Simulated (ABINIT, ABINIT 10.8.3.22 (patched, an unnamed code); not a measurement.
# How the form of the self-energy moves the gap of KF (Carobbiite)

How much does the gap of KF (Carobbiite) depend on the approximation to the self-energy?

Method: LDA and many-body steps on it, plane waves, in ABINIT 10.8.3.22 (patched build).

### Step 1. Set-up

The structure is cubic, space group Fm-3m (No. 225). The conventional cell has a = 5.344 Å, b = 5.344 Å, c = 5.344 Å, α = 90.00°, β = 90.00°, γ = 90.00°. K has 6 F at 2.67 Å nearest. Nearest to F lie 6 K at 2.67 Å. Farther neighbours and most contacts between anions are not listed.

The cell and positions come from the Crystallography Open Database and are kept as given unless a step says otherwise.

### Step 2. Empty states on the mesh, 4×4×4 mesh, 102 bands

This step: ABINIT 10.8.3.22 (patched build); DFT, LDA, plane waves, norm-conserving pseudopotentials.

The sums over transitions need many empty states on a uniform mesh; this step solves for them.

run.abi

```
acell 3*1.0 Angstrom
rprim 
  -0.000000000000 2.671850000000 2.671850000000
  2.671850000000 -0.000000000000 2.671850000000
  2.671850000000 2.671850000000 0.000000000000
ntypat 2
znucl 19 9
natom 2
typat 1 2
xred 
  0.000000000000 0.000000000000 0.000000000000
  0.500000000000 0.500000000000 0.500000000000
pp_dirpath "pseudos"
pseudos "K.upf, F.upf"
ecut 36
ngkpt 4 4 4
nshiftk 1
shiftk 0 0 0
kptopt 1
chksymbreak 0
iscf -2
irdden 1
istwfk *1
nband 102
nbdbuf 8
tolwfr 1e-09
nstep 60
prtvol 0
indata_prefix "in"
outdata_prefix "out"
tmpdata_prefix "tmp"
```

Launch:

```console
abinit run.abi > log
```

Numbers of over 12 decimals in the logs are rounded to 6 here.

Output:

```text
.Version 10.8.3.22 of ABINIT. v10.8.2 released Aug 2026.

 Symmetries : space group Fm -3 m (#225); Bravais cF (face-center cubic)
[... echo of the input left out ...]
== DATASET  1 ==================================================================
-   mpi_nproc: 1, omp_nthreads: -1 (-1 if OMP is not activated)

--- !DatasetInfo
iteration_state: {dtset: 1, }
dimensions: {natom: 2, nkpt: 8, mband: 102, nsppol: 1, nspinor: 1, nspden: 1, mpw: 2685, }
cutoff_energies: {ecut:  36.0, pawecutdg:  -1.0, }
[...]
3.36694    3.40322    3.40322    3.40322    3.46240    3.46240    3.51763    3.51763
   3.51763    3.53051    3.53051    3.53051    3.60214    3.60214    3.60215    3.60655
   3.60655    3.60672    3.61427    3.61427    3.61451    3.61670
 prteigrs : prtvol=0 or 1, do not print more k-points.

== END DATASET(S) ==============================================================
================================================================================

 -outvars: echo values of variables after computation  --------
            nband         102
             nkpt           8
          spgroup         225
 [... the other variables as echoed above ...]

 Calculation completed.
```

Run time: 53 s. Hardware: 1 MPI rank of Arm Neoverse V1, shared host; peak memory 0.09 GiB.

Numbers from this step:

* gap: 5.822 eV
* k of the valence top: 0, 0, 0
* k of the conduction bottom: 0, 0, 0
* least direct gap: 5.822 eV
* k points computed: 8
* lowest point of the top converged band, above the valence top: 93.5193 eV

On this mesh the gap is 5.822 eV.

The density comes from a self-consistent run that is not shown.

### Step 3. Screening, 4×4×4 mesh, 43 bands, screening to 114.3 eV

The RPA dielectric matrix is built and inverted for each q.

This step: RPA screening on LDA, plane waves, norm-conserving pseudopotentials.

Changes to run.abi since step 2:

```diff
@@ -20,10 +20,11 @@
 chksymbreak 0
-iscf -2
-irdden 1
 istwfk *1
-nband 102
-nbdbuf 8
-tolwfr 1e-09
-nstep 60
-prtvol 0
+occopt 1
+irdwfk 1
+optdriver 3
+nband 43
+ecuteps 4.2
+inclvkb 2
+awtr 1
+symchi 1
 indata_prefix "in"
```

Launch:

```console
abinit run.abi > log
```

Output:

```text
.Version 10.8.3.22 of ABINIT. v10.8.2 released Aug 2026.

 Symmetries : space group Fm -3 m (#225); Bravais cF (face-center cubic)
[... echo of the input left out ...]
== DATASET  1 ==================================================================
-   mpi_nproc: 1, omp_nthreads: -1 (-1 if OMP is not activated)

--- !DatasetInfo
iteration_state: {dtset: 1, }
dimensions: {natom: 2, nkpt: 8, mband: 43, nsppol: 1, nspinor: 1, nspden: 1, mpw: 2685, }
cutoff_energies: {ecut:  36.0, pawecutdg:  -1.0, }
electrons: {nelect:   1.60000000E+01, charge:   0.00000000E+00, occopt:   1.00000000E+00, tsmear:   1.00000000E-02, }

 SCREENING: Calculation of the susceptibility and dielectric matrices

 Based on a program developped by R.W. Godby, V. Olevano, G. Onida, and L. Reining.
 Incorporated in ABINIT by V. Olevano, G.-M. Rignanese, and M. Torrent.
.Using double precision arithmetic ; gwpc =  8

[... cell and pseudopotentials left out ...]
--------------------------------------------------------------------------------

 ==== K-mesh for the wavefunctions ====
 Number of points in the irreducible wedge :     8
[... list of points left out ...]
 Together with 48 symmetry operations and time-reversal symmetry
 yields    64 points in the full Brillouin Zone.

 ==== Q-mesh for the screening function ====
 Number of points in the irreducible wedge :     8
[... list of points left out ...]
 Together with 48 symmetry operations and time-reversal symmetry
 yields    64 points in the full Brillouin Zone.

 setmesh: FFT mesh size selected  =    25x   25x   25
          total number of points  =        15625

 vcoul_init : cutoff-mode = AUXILIARY_FUNCTION
 q-points for optical limit:   1
     1)      0.000010    0.000020    0.000030

- screening: taking advantage of time-reversal symmetry
- Maximum band index for partially occupied states nbvw = 8
- Remaining bands to be divided among processors   nbcw = 35
- Number of bands treated by each node ~35

 Number of electrons calculated from density =   16.0000; Expected =   16.0000
 average of density, n =  0.062152
 r_s =    1.5661
 omega_plasma =   24.0483 [eV]

 calculating chi0 at frequencies [eV] :
  1    0.000000E+00    0.000000E+00
  2    0.000000E+00    2.404829E+01

--------------------------------------------------------------------------------
  q-point number  1        q = ( 0.000000, 0.000000, 0.000000) [r.l.u.]
--------------------------------------------------------------------------------
[... chi0 elements left out ...]
 For q-point:  0.000010 0.000020 0.000030
  dielectric constant =   1.9501
  dielectric constant without local fields =   2.1521

  Average fulfillment of the sum rule on Im[epsilon] for q-point    1 :     42.91  [%]
[... wings left out ...]
  q-point number  2        q = ( 0.250000, 0.000000, 0.000000) [r.l.u.]
--------------------------------------------------------------------------------
[... chi0 elements left out ...]
  Average fulfillment of the sum rule on Im[epsilon] for q-point    2 :     58.73  [%]

 [... 6 further q-points ...]
```

Run time: 14 s. Hardware: 1 MPI rank; peak memory 0.16 GiB.

This step gave:

| Property | Result |
| --- | --- |
| ε∞ with local fields, on this mesh, along the program's q direction | 1.950 |
| the same without local fields | 2.152 |
| plasma frequency | 24.05 eV |
| plane waves in the screening matrix | 113 |

Local fields lower ε∞ by 9 %. On a Γ-centred mesh this coarse the value itself is usually too large, while a short band sum pulls it down.

### Step 4. G0W0, Godby-Needs plasmon pole

The self-energy is evaluated for the states that the input lists, and the levels follow from it, in one-shot runs by the linearised quasiparticle equation.

This step: G0W0 on LDA, plane waves, norm-conserving pseudopotentials.

Changes to run.abi since step 3:

```diff
@@ -23,8 +23,15 @@
 irdwfk 1
-optdriver 3
+optdriver 4
 nband 43
+gwcalctyp 0
+ecutsigx 36
+symsigma 1
+nkptgw 1
+kptgw 
+  0.0000000000 0.0000000000 0.0000000000
+bdgw 
+  6 12
 ecuteps 4.2
-inclvkb 2
-awtr 1
-symchi 1
+irdscr 1
+ppmodel 1
 indata_prefix "in"
```

Launch:

```console
abinit run.abi > log
```

Output:

```text
.Version 10.8.3.22 of ABINIT. v10.8.2 released Aug 2026.

 Symmetries : space group Fm -3 m (#225); Bravais cF (face-center cubic)
[... echo of the input left out ...]
== DATASET  1 ==================================================================
-   mpi_nproc: 1, omp_nthreads: -1 (-1 if OMP is not activated)

--- !DatasetInfo
iteration_state: {dtset: 1, }
dimensions: {natom: 2, nkpt: 8, mband: 43, nsppol: 1, nspinor: 1, nspden: 1, mpw: 2685, }
cutoff_energies: {ecut:  36.0, pawecutdg:  -1.0, }
electrons: {nelect:   1.60000000E+01, charge:   0.00000000E+00, occopt:   1.00000000E+00, tsmear:   1.00000000E-02, }

 SIGMA: Calculation of the GW corrections

 Based on a program developped by R.W. Godby, V. Olevano, G. Onida, and L. Reining.
 Incorporated in ABINIT by V. Olevano, G.-M. Rignanese, and M. Torrent.
.Using double precision arithmetic ; gwpc =  8

[... cell and pseudopotentials left out ...]
--------------------------------------------------------------------------------

 ==== K-mesh for the wavefunctions ====
 Number of points in the irreducible wedge :     8
[... list of points left out ...]
 Together with 48 symmetry operations and time-reversal symmetry
 yields    64 points in the full Brillouin Zone.

 ==== Q-mesh for screening function ====
 Number of points in the irreducible wedge :     8
[... list of points left out ...]
 Together with 48 symmetry operations and time-reversal symmetry
 yields    64 points in the full Brillouin Zone.

 vcoul_init : cutoff-mode = AUXILIARY_FUNCTION
 q-points for optical limit:   1
     1)      0.000010    0.000020    0.000030
 setmesh: FFT mesh size selected  =    40x   40x   40
          total number of points  =        64000

 Number of electrons calculated from density =   16.0000; Expected =   16.0000
 average of density, n =  0.062152
 r_s =    1.5661
 omega_plasma =   24.0483 [eV]

 === KS Band Gaps ===
  >>>> For spin  1
   Minimum direct gap =   5.8215 [eV], located at k-point      :   0.0000  0.0000  0.0000
   Fundamental gap    =   5.8215 [eV], Top of valence bands at :   0.0000  0.0000  0.0000
                                       Bottom of conduction at :   0.0000  0.0000  0.0000
 SIGMA fundamental parameters:
 PLASMON POLE MODEL  1
 number of plane-waves for SigmaX                 2685
 number of plane-waves for SigmaC and W            113
 number of plane-waves for wavefunctions          2685
 number of bands                                    43
 number of independent spin polarizations            1
 number of spinorial components                      1
 number of k-points in IBZ                           8
 number of q-points in IBZ                           8
 number of symmetry operations                      48
 number of k-points in BZ                           64
 number of q-points in BZ                           64
 number of frequencies for dSigma/dE                 9
 frequency step for dSigma/dE [eV]                0.25
 number of omega for Sigma on real axis              0
 max omega for Sigma on real axis  [eV]           0.00
 zcut for avoiding poles [eV]                     0.10

 EPSILON^-1 parameters (SCR file):
 dimension of the eps^-1 matrix on file            113
 dimension of the eps^-1 matrix used               113
 number of plane-waves for wavefunctions          2685
 number of bands                                    43
 number of q-points in IBZ                           8
 number of frequencies                               2
 number of real frequencies                          1
 number of imag frequencies                          1

 matrix elements of self-energy operator (all in [eV])

 Perturbative Calculation

--- !SelfEnergy_ee
iteration_state: {dtset: 1, }
kpoint     : [   0.000,    0.000,    0.000, ]
spin       : 1
KS_gap     :    5.821
QP_gap     :    9.829
Delta_QP_KS:    4.007
data: !SigmaeeData |
     Band     E0 <VxcDFT>   SigX SigC(E0)      Z dSigC/dE  Sig(E)    E-E0       E
        6  -0.305 -21.597 -29.368   5.038   0.808  -0.237 -23.806  -2.209  -2.515
        7  -0.305 -21.597 -29.368   5.038   0.808  -0.237 -23.806  -2.209  -2.515
        8  -0.305 -21.597 -29.368   5.038   0.808  -0.237 -23.806  -2.209  -2.515
        9   5.516  -8.806  -4.130  -2.670   0.896  -0.116  -7.008   1.798   7.314
       10  10.239 -11.047  -4.836  -2.726   0.890  -0.123  -7.945   3.102  13.340
       11  10.239 -11.047  -4.836  -2.726   0.890  -0.123  -7.945   3.102  13.340
       12  10.239 -11.047  -4.836  -2.726   0.890  -0.123  -7.945   3.102  13.340

== END DATASET(S) ==============================================================
================================================================================

 -outvars: echo values of variables after computation  --------
           etotal      0.0000000000E+00
            nband          43
             nkpt           8
          spgroup         225
 [... the other variables as echoed above ...]

 Calculation completed.
```

Wall time 4.2 s (1 MPI rank); peak memory 0.18 GiB.

Numbers from this step:

```
G0W0 gap on the points computed              : 9.829 eV
starting gap on the mesh                     : 5.822 eV
k of the valence top                         : 0, 0, 0
k of the conduction bottom                   : 0, 0, 0
Z at the valence top                         : 0.808
Z at the conduction bottom                   : 0.896
least direct G0W0 gap on the computed points : 9.829 eV
```

The gap on the mesh goes from 5.82 eV to 9.83 eV, a correction of +4.01 eV.

### Step 5. G0W0, Engel-Farid plasmon pole

Changes to run.abi since step 4:

```diff
@@ -35,3 +35,3 @@
 irdscr 1
-ppmodel 1
+ppmodel 4
 indata_prefix "in"
```

Launch:

```console
abinit run.abi > log
```

Output:

```text
.Version 10.8.3.22 of ABINIT. v10.8.2 released Aug 2026.

 Symmetries : space group Fm -3 m (#225); Bravais cF (face-center cubic)
[... echo of the input left out ...]
== DATASET  1 ==================================================================
-   mpi_nproc: 1, omp_nthreads: -1 (-1 if OMP is not activated)

--- !DatasetInfo
iteration_state: {dtset: 1, }
dimensions: {natom: 2, nkpt: 8, mband: 43, nsppol: 1, nspinor: 1, nspden: 1, mpw: 2685, }
cutoff_energies: {ecut:  36.0, pawecutdg:  -1.0, }
electrons: {nelect:   1.60000000E+01, charge:   0.00000000E+00, occopt:   1.00000000E+00, tsmear:   1.00000000E-02, }

 SIGMA: Calculation of the GW corrections

 Based on a program developped by R.W. Godby, V. Olevano, G. Onida, and L. Reining.
 Incorporated in ABINIT by V. Olevano, G.-M. Rignanese, and M. Torrent.
.Using double precision arithmetic ; gwpc =  8

[... cell and pseudopotentials left out ...]
--------------------------------------------------------------------------------

 ==== K-mesh for the wavefunctions ====
 Number of points in the irreducible wedge :     8
[... list of points left out ...]
 Together with 48 symmetry operations and time-reversal symmetry
 yields    64 points in the full Brillouin Zone.

 ==== Q-mesh for screening function ====
 Number of points in the irreducible wedge :     8
[... list of points left out ...]
 Together with 48 symmetry operations and time-reversal symmetry
 yields    64 points in the full Brillouin Zone.

 vcoul_init : cutoff-mode = AUXILIARY_FUNCTION
 q-points for optical limit:   1
     1)      0.000010    0.000020    0.000030
 setmesh: FFT mesh size selected  =    40x   40x   40
          total number of points  =        64000

 Number of electrons calculated from density =   16.0000; Expected =   16.0000
[...]
number of q-points in BZ                           64
 number of frequencies for dSigma/dE                 9
 frequency step for dSigma/dE [eV]                0.25
 number of omega for Sigma on real axis              0
 max omega for Sigma on real axis  [eV]           0.00
 zcut for avoiding poles [eV]                     0.10

 EPSILON^-1 parameters (SCR file):
 dimension of the eps^-1 matrix on file            113
 dimension of the eps^-1 matrix used               113
 number of plane-waves for wavefunctions          2685
 number of bands                                    43
 number of q-points in IBZ                           8
 number of frequencies                               2
 number of real frequencies                          1
 number of imag frequencies                          1

 matrix elements of self-energy operator (all in [eV])

 Perturbative Calculation

--- !SelfEnergy_ee
iteration_state: {dtset: 1, }
kpoint     : [   0.000,    0.000,    0.000, ]
spin       : 1
KS_gap     :    5.821
QP_gap     :    9.808
Delta_QP_KS:    3.987
data: !SigmaeeData |
     Band     E0 <VxcDFT>   SigX SigC(E0)      Z dSigC/dE  Sig(E)    E-E0       E
        6  -0.305 -21.597 -29.368   5.027   0.820  -0.220 -23.847  -2.250  -2.555
        7  -0.305 -21.597 -29.368   5.027   0.820  -0.220 -23.847  -2.250  -2.555
        8  -0.305 -21.597 -29.368   5.027   0.820  -0.220 -23.847  -2.250  -2.555
        9   5.516  -8.806  -4.130  -2.758   0.906  -0.104  -7.069   1.737   7.253
       10  10.239 -11.047  -4.836  -2.760   0.900  -0.111  -7.942   3.105  13.343
       11  10.239 -11.047  -4.836  -2.760   0.900  -0.111  -7.942   3.105  13.343
       12  10.239 -11.047  -4.836  -2.760   0.900  -0.111  -7.942   3.105  13.343

== END DATASET(S) ==============================================================
================================================================================

 -outvars: echo values of variables after computation  --------
           etotal      0.0000000000E+00
            nband          43
             nkpt           8
          spgroup         225
 [... the other variables as echoed above ...]

 Calculation completed.
```

It took 3.2 s on 1 MPI rank; peak memory 0.19 GiB.

Numbers from this step:

```yaml
g0w0_gap_on_the_points_computed: 9.808 eV
starting_gap_on_the_mesh: 5.822 eV
k_of_the_valence_top: 0, 0, 0
k_of_the_conduction_bottom: 0, 0, 0
z_at_the_valence_top: 0.82
z_at_the_conduction_bottom: 0.906
least_direct_g0w0_gap_on_the_computed_points: 9.808 eV
```

Against G0W0 in ABINIT (4×4×4 mesh, 43 bands, screening to 114.3 eV, Godby-Needs plasmon pole), the gap moves by −0.021 eV.

### Step 6. G0W0, Hybertsen-Louie plasmon pole

Changes to run.abi since step 5:

```diff
@@ -35,3 +35,3 @@
 irdscr 1
-ppmodel 4
+ppmodel 2
 indata_prefix "in"
```

Launch:

```console
abinit run.abi > log
```

Output:

```text
.Version 10.8.3.22 of ABINIT. v10.8.2 released Aug 2026.

 Symmetries : space group Fm -3 m (#225); Bravais cF (face-center cubic)
[... echo of the input left out ...]
== DATASET  1 ==================================================================
-   mpi_nproc: 1, omp_nthreads: -1 (-1 if OMP is not activated)

--- !DatasetInfo
iteration_state: {dtset: 1, }
dimensions: {natom: 2, nkpt: 8, mband: 43, nsppol: 1, nspinor: 1, nspden: 1, mpw: 2685, }
cutoff_energies: {ecut:  36.0, pawecutdg:  -1.0, }
[...]
10  10.239 -11.047  -4.836  -2.928   0.920  -0.087  -8.027   3.019  13.258
       11  10.239 -11.047  -4.836  -2.928   0.920  -0.087  -8.027   3.019  13.258
       12  10.239 -11.047  -4.836  -2.928   0.920  -0.087  -8.027   3.019  13.258

== END DATASET(S) ==============================================================
================================================================================

 -outvars: echo values of variables after computation  --------
           etotal      0.0000000000E+00
            nband          43
             nkpt           8
          spgroup         225
 [... the other variables as echoed above ...]

 Calculation completed.
```

The job ended after 4.2 s (1 MPI rank; peak memory 0.19 GiB).

This step gave:

```
G0W0 gap on the points computed              : 10.42 eV
starting gap on the mesh                     : 5.822 eV
k of the valence top                         : 0, 0, 0
k of the conduction bottom                   : 0, 0, 0
least direct G0W0 gap on the computed points : 10.42 eV
```

Against G0W0 in ABINIT (4×4×4 mesh, 43 bands, screening to 114.3 eV, Godby-Needs plasmon pole), the gap moves by +0.587 eV.

### Step 7. One-shot COHSEX

This step: one-shot COHSEX on LDA, plane waves, norm-conserving pseudopotentials.

Changes to run.abi since step 6:

```diff
@@ -25,3 +25,3 @@
 nband 43
-gwcalctyp 0
+gwcalctyp 7
 ecutsigx 36
@@ -35,3 +35,2 @@
 irdscr 1
-ppmodel 2
 indata_prefix "in"
```

Launch:

```console
abinit run.abi > log
```

Output:

```text
.Version 10.8.3.22 of ABINIT. v10.8.2 released Aug 2026.

 Symmetries : space group Fm -3 m (#225); Bravais cF (face-center cubic)
[... echo of the input left out ...]
== DATASET  1 ==================================================================
-   mpi_nproc: 1, omp_nthreads: -1 (-1 if OMP is not activated)

--- !DatasetInfo
iteration_state: {dtset: 1, }
dimensions: {natom: 2, nkpt: 8, mband: 43, nsppol: 1, nspinor: 1, nspden: 1, mpw: 2685, }
cutoff_energies: {ecut:  36.0, pawecutdg:  -1.0, }
[...]
10  10.239 -11.047  -4.836  -4.101   1.000   0.000  -8.937   2.110  12.348
       11  10.239 -11.047  -4.836  -4.101   1.000   0.000  -8.937   2.110  12.348
       12  10.239 -11.047  -4.836  -4.101   1.000   0.000  -8.937   2.110  12.348

== END DATASET(S) ==============================================================
================================================================================

 -outvars: echo values of variables after computation  --------
           etotal      0.0000000000E+00
            nband          43
             nkpt           8
          spgroup         225
 [... the other variables as echoed above ...]

 Calculation completed.
```

Elapsed: 2.6 s, on 1 MPI rank; peak memory 0.18 GiB.

Numbers from this step:

```yaml
quasiparticle_gap_on_the_points_computed: 11.34 eV
starting_gap_on_the_mesh: 5.822 eV
k_of_the_valence_top: 0, 0, 0
k_of_the_conduction_bottom: 0, 0, 0
least_direct_quasiparticle_gap_on_the_computed_points: 11.34 eV
```

Against G0W0 in ABINIT (4×4×4 mesh, 43 bands, screening to 114.3 eV, Godby-Needs plasmon pole), the gap moves by +1.512 eV.

(Part 1 of 2 ends here.)

[Paths, hosts, dates, memory and timing lines, banners, echoed tables and standing remarks are left out of the program output.]

[Logs are printed without paths, hosts, clocks, repeated set-up lines and the standing remarks that a program may print on its own settings, such as how far it seeks lower states.]

[Runs of the session that timed out or met a known fault of the program may be left out.]

[Hosts, paths, dates, database ids (printed as entryN), source tags and the programs' standing remarks are cut or masked in the printed files.]

[G0W0 gaps are taken among the corrected bands and points alone; a level outside them can change the order at an edge.]

[Where the unnamed code stands beside ABINIT at settings called matched, ABINIT's density can come from a denser mesh and the files from another edition; pairs whose starting gaps differed by over 0.03 eV were left out, so agreement reads better than it is.]
